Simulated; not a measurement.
# Polarisability and absorbance of two-dimensional WS2 (model structure), part 3 of 3

A sheet has no bulk dielectric constant, so the results for WS2 (model structure) are given per area. The cell was made here by substitution or stacking, whether or not such a phase is known.

DFT, PBE, plane-wave PAW, default files, scalar-relativistic, independent-particle optical response without local fields.

So far. Step 3 (Ground state and bands): There is a gap, 1.81 eV on the path, so no carriers' term is needed.

**5. Static response with local fields**

A static field by perturbation theory: the induced potential is included, and the Born charges come with it.

This step: DFT, PBE, plane-wave PAW, default files, scalar-relativistic, static field response by perturbation theory with local fields.

Input file input.yaml:

```yaml
crystal:
  lattice:
    - [3.1873655038, 0.0, 0.0]
    - [-1.5936827519, 2.7603394975, 0.0]
    - [0.0, 0.0, 18.14]
  atoms:
    - { symbol: W, position: [0.0, 0.0, 0.5] }
    - { symbol: S, position: [0.6666666667, 0.3333333333, 0.413384777] }
    - { symbol: S, position: [0.6666666667, 0.3333333333, 0.586615223] }
  periodic: [true, true, false]
kpoints:
  mp_grid: { grid: [10, 10, 1] }
scf:
  occupations: { method: fixed }
hamiltonian:
  xc: pbe
  pseudopotentials: { kind: paw }
dielectric: {}
```

Started as:

```console
$ dft run input.yaml --threads 4 --pin off --max-ram 8192MiB --backend cpu --events-out ev --progress --plain --runs-dir out
```

Numbers of over 12 decimals in the logs are rounded to 6 here.

What it wrote:

```text
[...]
Warning: crystal.symmetry: narrowed to the stabiliser of the run's FFT grids — unitary ops 12 → 6. A dielectric: run reduces its k-points by its symmetry operations and, unless it solves one direction alone, fills in the field directions that it does not solve by them, which is exact only for operations that map its FFT grids onto themselves: under any other, a row that it fills in would bear another direction's share of the grids' error, or an atom's Born charges a like atom's. Excluded: 6 operations. The run can therefore solve more perturbations, solve them on more k-points, or both, and cost more. [rest of the remark cut]
[...]
Crystal: 3 atoms, lattice volume = 264.692 Å³
Basis set: ecut = 420 eV, 5249 PW (Γ), exchange–correlation on 48×48×432 points (8 copies of the dense FFT grid, shifted against one another)
Bands: 17, of which v1, the nominal top of the filled ones, is band 13 counted from 1 (12 counted from 0)
Symmetry: 12 space group operations
k-points: 31 of 100 (irreducible under 2 space group operations, time reversal used)
[...]
SCF iter   1: F=—  HF=-12191.429831 eV  |F-HF|=—  |Δ(HF+E_count)|=         —  Δρ=2.55e-3  dr2=2.09e-2  ethr=1.77e-3  ⟨swp⟩=8.0  Hψ=3652  notcnv=0  defer=55
[...]
SCF iter   9: F=-12191.437060 eV  HF=-12191.437060 eV  |F-HF|=7.19e-10  |Δ(HF+E_count)|=   6.84e-9  Δρ=6.67e-8  dr2=5.69e-12  ethr=1.00e-12  ⟨swp⟩=12.3  Hψ=3595  notcnv=0
SCF 1 converged in 9 iterations: F = -12191.437060 eV  dr2 = 5.69e-12
[...]
DFPT response loops at Γ: preconditioner auto → none (the input reference at scf.mixing.eps_inf says where Resta's filter doesn't serve); β = 0.50; Broyden in place of MSR1
── the response to a field inside a basis, on 12×12×1 k-points: an SCF that follows is theirs, and a resumed run solves both again ──
Bands: 14, of which v1, the nominal top of the filled ones, is band 13 counted from 1 (12 counted from 0)
k-points: 42
[...]
Eigensolver: Dense (42 Hₖ)
SCF iter   1: F=—  HF=-12191.430462 eV  |F-HF|=—  |Δ(HF+E_count)|=         —  Δρ=8.46e-5  dr2=3.64e-6  ethr=1.00e-1
[...]
SCF iter   4: F=-12191.430465 eV  HF=-12191.430465 eV  |F-HF|=8.46e-10  |Δ(HF+E_count)|=   1.23e-6  Δρ=2.25e-6  dr2=5.14e-9  ethr=4.08e-9
SCF 1 converged in 4 iterations: F = -12191.430465 eV  dr2 = 5.14e-9
[...]
SCF converged after 9 iterations
Free energy (F): -12191.437060 eV
[...]
Internal energy: -12191.437060 eV  (E = F + TS)
E sigma→0 (E₀):  -12191.437060 eV
Fermi energy:    -5.756962 eV
[...]
--- Band table (eV; the first three rows and the last of 31) ---
  k-point 0: bands = [... 9 lower, -7.8161, -7.3340, -7.3340, -5.7570, -2.8454, -2.8454, -2.6967, -2.6967]
  k-point 1: bands = [... 9 lower, -8.3400, -7.5829, -7.0997, -5.8468, -3.0621, -2.9657, -2.8369, -2.5501]
  k-point 2: bands = [... 9 lower, -8.1155, -7.9810, -7.1974, -6.2603, -3.4299, -3.0982, -2.8227, -1.9361]
  k-point 30: bands = [... 9 lower, -9.2186, -8.7990, -7.6507, -6.3155, -3.2545, -2.4555, -2.2137, -0.7507]
--- Dielectric response (ions clamped): 3 representative field directions + reference, inside a basis on a mesh of 144 k-points (Σ response iterations 15) ---
  ε∞ (high-frequency dielectric tensor):
        3.619588     0.000000     0.000000
        0.000000     3.619588     0.000000
        0.000000     0.000000     1.169226
  α∞ (the layer's polarisability for a field applied outside it; Å, Gaussian; ε∞ is over the cell's 30.085 Å):
        6.271483     0.000000     0.000000
        0.000000     6.271483     0.000000
        0.000000     0.000000     0.405139
  Born effective charges Z* (e; rows j = field, columns β = displacement):
    site 0:
        -0.49755   -0.00000    0.00000
        -0.00000   -0.49755    0.00000
         0.00000    0.00000   -0.04875
    site 1:
         0.24878    0.00000   -0.00000
         0.00000    0.24878    0.00000
        -0.00000    0.00000    0.02437
    site 2:
         0.24878    0.00000    0.00000
         0.00000    0.24878   -0.00000
        -0.00000   -0.00000    0.02437
  Z* charge neutrality: 8.651e-4 e pre-enforcement
  solved inside a basis spanned on kpoints, on 12×12×1 k-points transformed towards the longest dipole: ε∞ is read to err by 1.1e-2, Z* by 1.5e-2 e (field_mesh: kpoints solves on kpoints); Z* is corrected for what the basis lacks
```

The job ended after 32 s (4 threads of Arm Neoverse V2, shared host; peak memory 1.1 GiB; 2 min of CPU time).

Numbers from this step:

- static polarisability along x: 6.271 Å

Polarisability per area with local fields (Å):

```
6.27 0.00 0.00
0.00 6.27 0.00
0.00 0.00 0.41
```

Diagonal elements. Born, by row:

```
atom  Z*xx (e)  Z*yy (e)  Z*zz (e)
  W1    -0.498    -0.498    -0.049
  S2     0.249     0.249     0.024
  S3     0.249     0.249     0.024
```

The principal values of the polarisability per area with local fields are 0.41, 6.27 and 6.27 Å.

**6. Summary of results**

```yaml
gap_on_the_path: 1.81 eV
least_direct_gap_on_the_path: 1.81 eV
static_polarisability_along_x: 6.59 Å
onset_0p5_absorbance_or_the_direct_gap_if_higher: 1.81 eV
strongest_absorbance_peak: 3.04 eV
peak_absorbance: 27.8 %
static_polarisability_along_x_static_response_with_local_fields: 6.27 Å
```

In words: At this level (PBE, independent particles) the WS2 sheet has a static in-plane polarisability of 6.59 Å (6.27 Å with local fields) and absorbs 4.1 % of green light at normal incidence. The gap on the path is direct, 1.81 eV. Lines 0.05 eV wide carry a tail of absorption under the direct gap, past the threshold already at 1.76 eV. In the base run the highest peak of the absorbance is 27.8 % of normally incident light, at 3.04 eV (E ∥ x, up to 20 eV). With local fields and the functional's kernel the static response is 6.27 against 6.59 for independent particles (-5 %). In the base spectrum excitons and phonon-assisted transitions are missing, and so are local fields; PBE gaps are as a rule too small, which pulls the onset down and the polarisability up. In the base run ε includes the program's bounded estimate of what the bands above those summed add. Spin-orbit coupling is left out although heavy atoms are present. In the base run the cell is 18.1 Å high, and the in-plane polarisability is (ε − 1) times that height over 4π; a run in another cell uses its own height.

[Logs are printed without paths, hosts, clocks, repeated set-up lines and the standing remarks that a program may print on its own settings, such as how far it seeks lower states.]

[Hosts, paths, dates, database ids (printed as entryN), source tags and the programs' standing remarks are cut or masked in the printed files.]
